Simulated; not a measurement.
# Cs (Im-3m): ballistic conductance

Is Cs (Im-3m) a good ballistic conductor?

Program: an electronic-structure code. Level of theory: plane-wave DFT, PBEsol, PAW files; ballistic transport by layer matching (Landauer), zero bias. Results are calculated unless marked as measured.

## (1) The structure

Symmetry: Im-3m, No. 229, cubic system. Conventional cell: a = 6.067 Å, b = 6.067 Å, c = 6.067 Å, α = 90.00°, β = 90.00°, γ = 90.00°.

## (2) The bulk crystal

A single point of the primitive cell comes first: the pressure and the density of states show where the cell and the Fermi level stand, and the states by energy give velocity sums over the whole Fermi surface.

input.yaml

```yaml
crystal:
  lattice:
    - [-3.0335, 3.0335, 3.0335]
    - [3.0335, -3.0335, 3.0335]
    - [3.0335, 3.0335, -3.0335]
  atoms:
    - { symbol: Cs, position: [0.0, 0.0, 0.0] }
hamiltonian:
  xc: pbesol
scf:
  occupations: { method: methfessel_paxton, width: 0.1 }
kpoints:
  mp_grid: { grid: [10, 10, 10] }
output:
  states_by_energy: { minimum_broadening: 0.025 }
  dos: { projected: false, e_range: [-8, 6], de: 0.05 }
  forces: true
  stress: true
  write_potential: true
  write_density: true
  volumetric_format: npy
  elf: true
```

Launch:

```console
dft run input.yaml --threads 2 --pin off --max-ram 4096MiB --backend cpu --events-out ev --progress --plain --runs-dir out
```

Numbers of over 12 decimals in the logs are rounded to 6 here.

What it wrote:

```text
Engine: dft, x86_64-unknown-linux-gnu
Pseudopotentials: kind: paw
Pseudopotential: Cs, paw, valence charge 9, recommended cutoff 420 eV (normal), Cs.paw
Functional definition: PBEsol
  exchange = pbesol_x
  correlation = pbesol_c
Crystal: 1 atoms, lattice volume = 111.659 Å³
Basis set: ecut = 420 eV, 2171 PW (Γ), exchange–correlation on 72×72×72 points (8 copies of the dense FFT grid, shifted against one another)
Bands: 9, of which v1, the nominal top of the filled ones, is band 5 counted from 1 (4 counted from 0)
Symmetry: 48 space group operations
Space group: Im-3m (ITA 229), of the structure as read, at distance tolerance 4.8e-5 Å
k-points: 47 of 1000
Non-local potential: Cs, projectors of the file, l = 0: 3, l = 1: 2, l = 2: 2, l = 3: 2
PAW form: soft (Blöchl's): semilocal exchange-correlation on the pseudo side does not see the compensation charge
PAW frozen core: Cs, regenerated for the run's functional, and the local potential with it (the file was generated under x = pbe(κ = 0.804, μ = 0.219515), c = pbe(β = 0.066725))
PAW one-centre angular grid: Cs, 194 points (default); XC on 64 Gauss nodes
Initial density: superposition of atomic densities (neutral atoms: chi_scale 0, normalization atom), corrected by the library's trained network
Initial wavefunctions: pseudopotential atomic-orbital guess
Functional: x = pbesol(κ = 0.804, μ = 0.123457), c = pbesol(β = 0.046)
SCF iter   1: F=—  HF=-5585.789475 eV  |F-HF|=—  |Δ(HF+E_count)|=         —  Δρ=4.95e-4  dr2=2.57e-4  ethr=1.77e-3  ⟨swp⟩=6.0  Hψ=3481  notcnv=0
preconditioner: auto → Kerker (q_TF=auto, 1.793 Å⁻¹)  [metal: Δε(μ)=0.048 eV  Ē_g=2.736 eV  σ=0.100 eV  W_gap=0.39  n_scr=12 (ndim 8)  ℏωp=3.5 eV  f_vac=0.000  D(μ)=2.38/eV (n_scr^D=12)]
SCF iter   2: F=—  HF=-5585.789806 eV  |F-HF|=—  |Δ(HF+E_count)|=   3.31e-4  S|Δr|=    0.00e0  Δρ=3.01e-4  dr2=1.15e-4  ethr=2.86e-6  ⟨swp⟩=2.2  Hψ=1026  notcnv=0
SCF iter   3: F=—  HF=-5585.789860 eV  |F-HF|=—  |Δ(HF+E_count)|=   5.36e-5  S|Δr|=    0.00e0  Δρ=7.74e-5  dr2=7.63e-6  ethr=1.28e-6  ⟨swp⟩=2.0  Hψ=626  notcnv=0
SCF iter   4: F=—  HF=-5585.789860 eV  |F-HF|=—  |Δ(HF+E_count)|=   1.74e-7  S|Δr|=    0.00e0  Δρ=3.10e-5  dr2=2.84e-6  ethr=8.48e-8  ⟨swp⟩=2.0  Hψ=618  notcnv=0
SCF iter   5: F=—  HF=-5585.789860 eV  |F-HF|=—  |Δ(HF+E_count)|=   1.02e-7  S|Δr|=    0.00e0  Δρ=1.37e-5  dr2=2.03e-7  ethr=3.16e-8  ⟨swp⟩=2.3  Hψ=592  notcnv=0
SCF iter   6: F=-5585.789860 eV  HF=-5585.789860 eV  |F-HF|=1.80e-9  |Δ(HF+E_count)|=   4.86e-8  S|Δr|=    0.00e0  Δρ=1.62e-6  dr2=2.48e-9  ethr=1.11e-9  ⟨swp⟩=9.6  Hψ=2971  notcnv=0
SCF 1 converged in 6 iterations: F = -5585.789860 eV  dr2 = 2.48e-9
  greatest PAW one-centre occupation: 0.931 electrons in one spin orbital (limit 2), on the Cs atom at site 0 (counted from 0), in its partial waves of l = 0
NSCF: frozen V_eff on 8 k-points
SCF converged after 6 iterations
Stability not checked: this state was not tested for a lower state beside it, because cold or Methfessel-Paxton smearing, or corrected tetrahedra, fill the levels in a way that the test cannot read (fill_not_monotonic; see scf.lower_state_search)
Free energy (F): -5585.789860 eV
Harris-Foulkes:  -5585.789860 eV  (|F-HF|=1.80e-9)
Internal energy: -5585.787400 eV  (E = F + TS)
E sigma→0 (E₀):  -5585.789245 eV
Entropy (-TS):   -0.002460 eV (-2.460 meV/atom)
Fermi energy:    2.280756 eV
--- Per-component energies (eV) ---
  E_band       = -91.440818
  E_kinetic    = 140.913299
  E_local      = -389.374288  (includes V_loc(G=0)·N_el)
  E_nonlocal   = 31.285502
  E_hartree    = 135.902754
  E_xc         = -171.263953
  E_vxc        = -124.222483  (∫ρ·V_xc dr)
  E_paw        = -4983.576395  (= ΣΔE_a)
  E_vpaw       = -21.847544  (= ΣTr[D̂ρ^β])
  E_aug_tail   = -0.000001  (compensation charges beyond the density's cutoff)
  E_ewald      = -349.818476
  E_core_change = 0.144160  (= ΣΔE_core)
  E_smearing   = -0.002460  (= −TS)
  E_closure    = -0.000000  (closes the sum)
  Σ components = -5585.789860   (vs F -5585.789860, Δ=0.00e0)
--- Forces (eV/Å), atoms counted from 1 ---
  atom   1  Cs     0.00000000    -0.00000000    -0.00000000
  max |Σ_I F_I| component: 5.42e-31 eV/Å
--- Stress (GPa, compression-positive) ---
       -0.051023       0.000000      -0.000000
        0.000000      -0.051023      -0.000000
        0.000000      -0.000000      -0.051023
  P = ⅓ Tr σ = -0.0510 GPa (-0.510 kbar)
--- Band table (eV; the first three rows and the last of 47) ---
  k-point 0: bands = ["-21.5612", "-8.2718", "-8.2718", "-8.2718", "0.5584", "4.7889", "4.7889", "4.7889", "5.6839"]
  k-point 1: bands = ["-21.5604", "-8.2870", "-8.2767", "-8.2718", "0.6724", "4.6649", "4.6756", "4.9021", "5.5022"]
  k-point 2: bands = ["-21.5585", "-8.3262", "-8.2894", "-8.2719", "0.9972", "4.2624", "4.4015", "5.2368", "5.4630"]
  k-point 46: bands = ["-21.5474", "-8.3805", "-8.3805", "-8.3805", "2.9075", "2.9075", "5.3284", "5.3284", "5.3284"]
```

Wall time 20 s (2 threads of Intel Xeon 6975P-C (Granite Rapids), shared host); peak memory 0.78 GiB; 39 s of CPU time.

Numbers from this step:

* free energy: -5585.7899 eV
* energy at zero smearing: -5585.7892 eV
* Fermi energy: 2.281 eV
* pressure: -0.05102 GPa

The density of states has structure finer than the step of the table below, so its rows give means over 0.25 eV, whole bins alone (the curve runs from -8 to 1.65 eV). Peaks (eV: height): 0.650: 1.72, 0.950: 5.45.

Cut short of the highest computed levels, where the bands run out. Table of density of states by energy, zero at the Fermi level; means over each step:

```csv
energy (eV),density of states (states/eV a cell)
-2.00,0
-1.75,0.0205
-1.50,0.204
-1.25,0.342
-1.00,0.469
-0.75,0.597
-0.50,0.752
-0.25,0.971
0.00,1.41
0.25,1.40
0.50,1.36
0.75,1.51
1.00,3.60
1.25,2.53
1.50,2.60
```

Electrostatic potential energy in the ac plane of the conventional cell at fractional y = 0.000, with atoms of Cs within 0.2 Å of it. With pseudopotentials it is smooth inside the atoms' cores, unlike the true potential.

Ten even steps from '_' (-25 eV) to '@' (5 eV), each cell a mean:
```
..____++%%@@@@@@@@@@@@@@%%##::____
____::##%%@@@@@@@@@@@@@@@@%%++____
::--**%%@@@@@@@@@@@@@@@@@@%%##++::
####%%@@@@@@@@@@@@@@@@@@@@@@%%%%##
%%@@@@@@@@@@@@@@@@@@@@@@@@@@@@@@%%
@@@@@@@@@@@@@@@@@@@@@@@@@@@@@@@@@@
@@@@@@@@@@@@@@@@@@@@@@@@@@@@@@@@@@
@@@@@@@@@@@@@@@@@@@@@@@@@@@@@@@@@@
@@@@@@@@@@@@@@@@@@@@@@@@@@@@@@@@@@
@@@@@@@@@@@@@@@@@@@@@@@@@@@@@@@@@@
@@@@@@@@@@@@@@@@@@@@@@@@@@@@@@@@@@
@@@@@@@@@@@@@@@@@@@@@@@@@@@@@@@@@@
%%%%%%@@@@@@@@@@@@@@@@@@@@@@@@%%%%
++**##%%@@@@@@@@@@@@@@@@@@@@%%##++
__..==##%%@@@@@@@@@@@@@@@@%%**::__
____..**%%@@@@@@@@@@@@@@@@##--____
..____++%%@@@@@@@@@@@@@@%%##::__..
```
Columns run along a (6.1 Å; values clipped at the 3rd and 97th percentile), rows up along c (6.1 Å), edges of the conventional cell, whose origin can differ from the input's. Atoms in or near the plane, at fractional coordinates: Cs at (0.00, 0.00).

ELF in the ac plane of the conventional cell at fractional y = 0.000, with atoms of Cs within 0.2 Å of it. It is the smooth field of the valence electrons, not physical close to the nuclei.

Ten even steps from '0' (0.04) to '9' (0.88), each cell a mean:
```
16994001320027983
79973001320015998
99851002331003799
76410013432000357
21000123443100012
00001233443310000
00112333333332100
22334433333443322
23344433333444333
11223333333333211
00012333333321000
00000133443210000
54200023442100134
98630012431001579
99962002331004899
48984001320016996
04995001220027971
```
Columns run along a (6.1 Å), rows up along c (6.1 Å), edges of the conventional cell, whose origin can differ from the input's. Atoms in or near the plane, at fractional coordinates: Cs at (0.00, 0.00).

Valence density in the ac plane of the conventional cell at fractional y = 0.000, with atoms of Cs within 0.2 Å of it. It is the smooth field of the valence electrons, not physical close to the nuclei.

Values in e/Å³, 9 rows by 16 columns, each cell a mean:
```
0.7 1.0 0.8 0.3 0.1 0.0 0.0 0.0 0.0 0.0 0.0 0.0 0.1 0.5 1.0 0.9
0.6 0.4 0.2 0.1 0.0 0.0 0.0 0.0 0.0 0.0 0.0 0.0 0.0 0.1 0.3 0.5
0.1 0.0 0.0 0.0 0.0 0.0 0.0 0.0 0.0 0.0 0.0 0.0 0.0 0.0 0.0 0.0
0.0 0.0 0.0 0.0 0.0 0.0 0.0 0.0 0.0 0.0 0.0 0.0 0.0 0.0 0.0 0.0
0.0 0.0 0.0 0.0 0.0 0.0 0.0 0.0 0.0 0.0 0.0 0.0 0.0 0.0 0.0 0.0
0.0 0.0 0.0 0.0 0.0 0.0 0.0 0.0 0.0 0.0 0.0 0.0 0.0 0.0 0.0 0.0
0.1 0.1 0.0 0.0 0.0 0.0 0.0 0.0 0.0 0.0 0.0 0.0 0.0 0.0 0.1 0.1
0.8 0.6 0.3 0.1 0.0 0.0 0.0 0.0 0.0 0.0 0.0 0.0 0.1 0.2 0.5 0.8
0.5 1.0 0.9 0.3 0.1 0.0 0.0 0.0 0.0 0.0 0.0 0.0 0.2 0.6 1.0 0.7
```
Columns run along a (6.1 Å), rows up along c (6.1 Å), edges of the conventional cell, whose origin can differ from the input's. Atoms in or near the plane, at fractional coordinates: Cs at (0.00, 0.00).

The pressure of -0.051 GPa shows that this functional would shrink the cell, by an amount that the stiffness sets; the lattice is kept as given.

## (3) Current along the normal of (100)

The cell is set up so that its first two vectors span the (100) plane. A perfect crystal passes every channel, so the count of right-moving states at the Fermi level is the result. The mesh across the current, 14×14, is finer than the density's, because channels open and close sharply across the zone. Energies from -0.27 to 0.27 eV in steps of 0.036 eV cover the slope of the Fermi function at 300 K, so the program can form a conductance.

System of this step: Cs. Symmetry: Im-3m, No. 229, cubic system. Conventional cell: a = 6.067 Å, b = 6.067 Å, c = 6.067 Å, α = 90.00°, β = 90.00°, γ = 90.00°. built on the (1 0 0) plane.

input.yaml, the sections that differ from step 2:

```yaml
crystal:
  lattice:
    - [6.067, 0.0, 0.0]
    - [0.0, 6.067, 0.0]
    - [0.0, 0.0, 6.067]
  atoms:
    - { symbol: Cs, position: [0.0, 0.0, 0.0] }
    - { symbol: Cs, position: [0.5, 0.5, 0.5] }
kpoints:
  mp_grid: { grid: [7, 7, 7] }
output:
  transmission:
    leads: [[0, 0]]
    kmesh: [14, 14]
    e_range: [-0.27, 0.27]
    de: 0.036
# hamiltonian, scf: as in step 2
```

What it wrote:

```text
[...]
Crystal: 2 atoms, lattice volume = 223.317 Å³
Basis set: ecut = 420 eV, 4385 PW (Γ)
Bands: 13, of which v1, the nominal top of the filled ones, is band 9 counted from 1 (8 counted from 0)
Symmetry: 96 space group operations
[...]
k-points: 20 of 343
[...]
SCF iter   1: F=—  HF=-11171.578917 eV  |F-HF|=—  |Δ(HF+E_count)|=         —  Δρ=4.96e-4  dr2=5.19e-4  ethr=1.77e-3  ⟨swp⟩=6.2  Hψ=1662  notcnv=0
[...]
SCF iter   6: F=-11171.579310 eV  HF=-11171.579310 eV  |F-HF|=2.53e-9  |Δ(HF+E_count)|=   1.27e-7  S|Δr|=    0.00e0  Δρ=1.52e-6  dr2=2.48e-9  ethr=5.56e-10  ⟨swp⟩=5.2  Hψ=1083  notcnv=0
SCF 1 converged in 6 iterations: F = -11171.579310 eV  dr2 = 2.48e-9
[...]
transmission: 32 of 288 steps passed
transmission: 64 of 288 steps passed
[...]
transmission: 288 of 288 steps passed
SCF converged after 6 iterations
[...]
Free energy (F): -11171.579310 eV
[...]
Internal energy: -11171.577489 eV  (E = F + TS)
E sigma→0 (E₀):  -11171.578855 eV
Entropy (-TS):   -0.001821 eV (-0.910 meV/atom)
Fermi energy:    2.267074 eV
[...]
--- Band table (eV; the first three rows and the last of 20) ---
  k-point 0: bands = [... 5 lower, -8.2731, -8.2731, -8.2731, 0.5580, 2.9063, 2.9063, 4.7892, 4.7892]
  k-point 1: bands = [... 5 lower, -8.2836, -8.2782, -8.2782, 0.6745, 2.8913, 2.9815, 4.7116, 4.7116]
  k-point 2: bands = [... 5 lower, -8.3099, -8.2926, -8.2926, 1.0092, 2.6633, 3.2059, 4.5744, 4.5744]
  k-point 19: bands = [... 5 lower, -8.3306, -8.3306, -8.3156, 2.9231, 3.2151, 3.2251, 3.2251, 3.3583]
--- Transmission ---
  basis      : 325 plane waves across, 8 finite elements along
  points     : 36, standing for a mesh of 14 x 14
  filling    : by the input's occupations and mesh, since the crystals that have channels conduct as metals do. If one of these is a semiconductor, that mesh has misplaced its level
  energies   : 16 from -0.270000 to 0.270000 eV about the Fermi level, 0.036000 eV apart; the leads are filled to 0.000000 eV, and channels, transmission and decay are at 0.018000 eV
  crystal 0  : Cs2, at the sites [0, 0], period 6.0670 Å: whole cells are its period
    offset         : up to 0.0000 Å between an atom of the period and one for which it stands
    filled         : 9.2 meV under the level at which it is neutral
    channels       : 1.270408e0 a spin
    conductance    : 2.5766e14 S/m² at 300 K; may be off by some 0.0 % by where its bands' edges are placed, 7.5 % from the k-mesh, 0.6 % from the distance to neutral
    slowest decay  : 0.0395 /Å at (0.5000, 0.5000)
```

It took 5 min on 2 threads; peak memory 0.99 GiB; 9.6 min of CPU time.

Numbers from this step:

* free energy: -11171.5793 eV
* energy at zero smearing: -11171.5789 eV
* Fermi energy: 2.267 eV
* cell area: 36.81 Å²
* ballistic conductance of the lead: 2.58e14 S/m²
* estimated errors of the lead's conductance: 0, 7.5, 0.6 % (band edges, k-mesh, distance from neutral)
* lead conductance per cell: 1.224 G₀

Per spin. The open channels, zone mean, lead by energy, zero at the Fermi level:

```csv
energy (eV),"open channels, zone mean, lead"
-0.270,0.985
-0.234,0.985
-0.198,0.985
-0.162,1.03
-0.126,1.07
-0.090,1.11
-0.054,1.19
-0.018,1.19
0.018,1.27
0.054,1.26
0.090,1.28
0.126,1.28
0.162,1.18
0.198,1.22
0.234,1.18
0.270,1.20
```

Open channels over k1 and k2. At -0.0180 eV from the Fermi level (the log's summary may quote the solved energy on the other side of it).

Ten even steps from '0' (0.00) to '9' (2.00):
```
05555999995555
95555555555555
95555555555555
95555555555555
99555555555559
99555555555559
99555555555559
99555555555559
99555555555559
95555555555555
95555555555555
95555555555555
05555999995555
00999999999990
```
Columns: k1 (b1) from -0.5 to 0.429; rows upwards: k2 (b2) from -0.5 to 0.429.

K parallel (0, 0); listed up to 1.5 Å⁻¹. The Im kz of the slowest decaying states by energy, zero at the Fermi level:

```csv
energy (eV),decay 1 (Å⁻¹),decay 2 (Å⁻¹),decay 3 (Å⁻¹),decay 4 (Å⁻¹)
-0.270,0.427,0.511,0.741,0.840
-0.234,0.421,0.500,0.736,0.835
-0.198,0.416,0.490,0.732,0.831
-0.162,0.410,0.480,0.727,0.827
-0.126,0.403,0.469,0.722,0.823
-0.090,0.397,0.458,0.718,0.818
-0.054,0.391,0.446,0.713,0.814
-0.018,0.384,0.435,0.708,0.810
0.018,0.377,0.423,0.703,0.805
0.054,0.37,0.411,0.698,0.801
0.090,0.363,0.398,0.693,0.796
0.126,0.355,0.385,0.688,0.792
0.162,0.347,0.371,0.683,0.788
0.198,0.339,0.357,0.678,0.783
0.234,0.330,0.342,0.673,0.779
0.270,0.321,0.327,0.667,0.774
```

The program's largest error estimate for it is 7.5 %, from the k-mesh.

By hand: G/A = G0 N/A = 7.748×10⁻⁵ S × 1.224 / 36.81×10⁻²⁰ m² = 0.258×10¹⁵ S/m², with N the thermal mean of the channels per spin.

## (4) Current along the normal of (110)

The cell is set up so that its first two vectors span the (110) plane. A perfect crystal passes every channel, so the count of right-moving states at the Fermi level is the result.

This run holds the same structure in another cell (a 6.067 → 5.254 Å, b 6.067 → 5.254 Å, c 6.067 → 8.580 Å, γ 90.0 → 109.5°).

input.yaml

```yaml
crystal:
  lattice:
    - [5.2541761248, 0.0, 0.0]
    - [-1.7513920416, 4.9536847565, 0.0]
    - [0.0, 0.0, 8.5800336829]
  atoms:
    - { symbol: Cs, position: [0.0, 0.0, 0.0] }
    - { symbol: Cs, position: [0.5, 0.5, 0.5] }
hamiltonian:
  xc: pbesol
scf:
  occupations: { method: methfessel_paxton, width: 0.1 }
kpoints:
  mp_grid: { grid: [8, 8, 5] }
output:
  transmission:
    leads: [[0, 0]]
    kmesh: [18, 18]
    e_range: [-0.27, 0.27]
    de: 0.036
```

What it wrote:

```text
[...]
Crystal: 2 atoms, lattice volume = 223.317 Å³
Basis set: ecut = 420 eV, 4365 PW (Γ)
Bands: 13, of which v1, the nominal top of the filled ones, is band 9 counted from 1 (8 counted from 0)
Symmetry: 16 space group operations
[...]
k-points: 63 of 320
[...]
SCF iter   1: F=—  HF=-11171.581396 eV  |F-HF|=—  |Δ(HF+E_count)|=         —  Δρ=4.91e-4  dr2=5.44e-4  ethr=1.77e-3  ⟨swp⟩=6.3  Hψ=5330  notcnv=0
[...]
SCF iter   6: F=-11171.581795 eV  HF=-11171.581795 eV  |F-HF|=3.31e-9  |Δ(HF+E_count)|=   1.55e-7  S|Δr|=    0.00e0  Δρ=1.53e-6  dr2=5.71e-9  ethr=5.56e-10  ⟨swp⟩=5.3  Hψ=3539  notcnv=0
SCF 1 converged in 6 iterations: F = -11171.581795 eV  dr2 = 5.71e-9
[...]
transmission: 110 of 1001 steps passed
transmission: 209 of 1001 steps passed
[...]
transmission: 1001 of 1001 steps passed
SCF converged after 6 iterations
[...]
Free energy (F): -11171.581795 eV
[...]
Internal energy: -11171.580504 eV  (E = F + TS)
E sigma→0 (E₀):  -11171.581472 eV
Entropy (-TS):   -0.001291 eV (-0.646 meV/atom)
Fermi energy:    2.276121 eV
[...]
--- Band table (eV; the first three rows and the last of 63) ---
  k-point 0: bands = [... 5 lower, -8.2720, -8.2717, -8.2717, 0.5584, 2.2949, 3.1757, 3.9172, 4.7887]
  k-point 1: bands = [... 5 lower, -8.2771, -8.2720, -8.2718, 0.6724, 2.0044, 3.3790, 3.9766, 4.6646]
  k-point 2: bands = [... 5 lower, -8.2898, -8.2719, -8.2718, 0.9973, 1.4789, 3.7763, 4.1474, 4.2625]
  k-point 62: bands = [... 5 lower, -8.3437, -8.3430, -8.3103, 2.7122, 2.9727, 2.9886, 3.0710, 4.2846]
--- Transmission ---
  basis      : 229 plane waves across, 11 finite elements along
  points     : 91, standing for a mesh of 18 x 18
[...]
crystal 0  : Cs2, at the sites [0, 0], period 8.5800 Å: whole cells are its period
[...]
filled         : 0.2 meV over the level at which it is neutral
    channels       : 8.611111e-1 a spin
[...]
slowest decay  : 0.0115 /Å at (0.5000, 0.5000)
```

Run time: 6.5 min. Hardware: 2 threads; peak memory 0.81 GiB.

This step gave:

| Quantity | Value |
| --- | --- |
| free energy | -11171.5818 eV |
| energy at zero smearing | -11171.5815 eV |
| Fermi energy | 2.276 eV |
| cell area | 26.03 Å² |
| ballistic conductance of the lead | 2.51e14 S/m² |
| estimated errors of the lead's conductance | 0, 4.8, 0 % (band edges, k-mesh, distance from neutral) |
| lead conductance per cell | 0.8425 G₀ |

Per spin. The open channels, zone mean, lead by energy, zero at the Fermi level:

```csv
energy (eV),"open channels, zone mean, lead"
-0.270,0.676
-0.234,0.688
-0.198,0.694
-0.162,0.731
-0.126,0.744
-0.090,0.781
-0.054,0.812
-0.018,0.836
0.018,0.861
0.054,0.861
0.090,0.867
0.126,0.855
0.162,0.849
0.198,0.886
0.234,0.880
0.270,0.818
```

Open channels over k1 and k2. At -0.0180 eV from the Fermi level (the log's summary may quote the solved energy on the other side of it).

Ten even steps from '0' (0.00) to '9' (1.00):
```
099999999999000000
099999999999900000
999999999999990000
999999999999999000
999999999999999900
999999999999999990
999999999999999999
999999999999999999
099999999999999999
999999999999999999
999999999999999999
909999999999999999
900999999999999999
900099999999999999
900009999999999999
000000999999999999
000000099999999999
000999999099999900
```
Columns: k1 (b1) from -0.5 to 0.444; rows upwards: k2 (b2) from -0.5 to 0.444.

[end of part 1 of 2]

[Logs are printed without paths, hosts, clocks, repeated set-up lines and the standing remarks that a program may print on its own settings, such as how far it seeks lower states.]

[Hosts, paths, dates, database ids (printed as entryN), source tags and the programs' standing remarks are cut or masked in the printed files.]
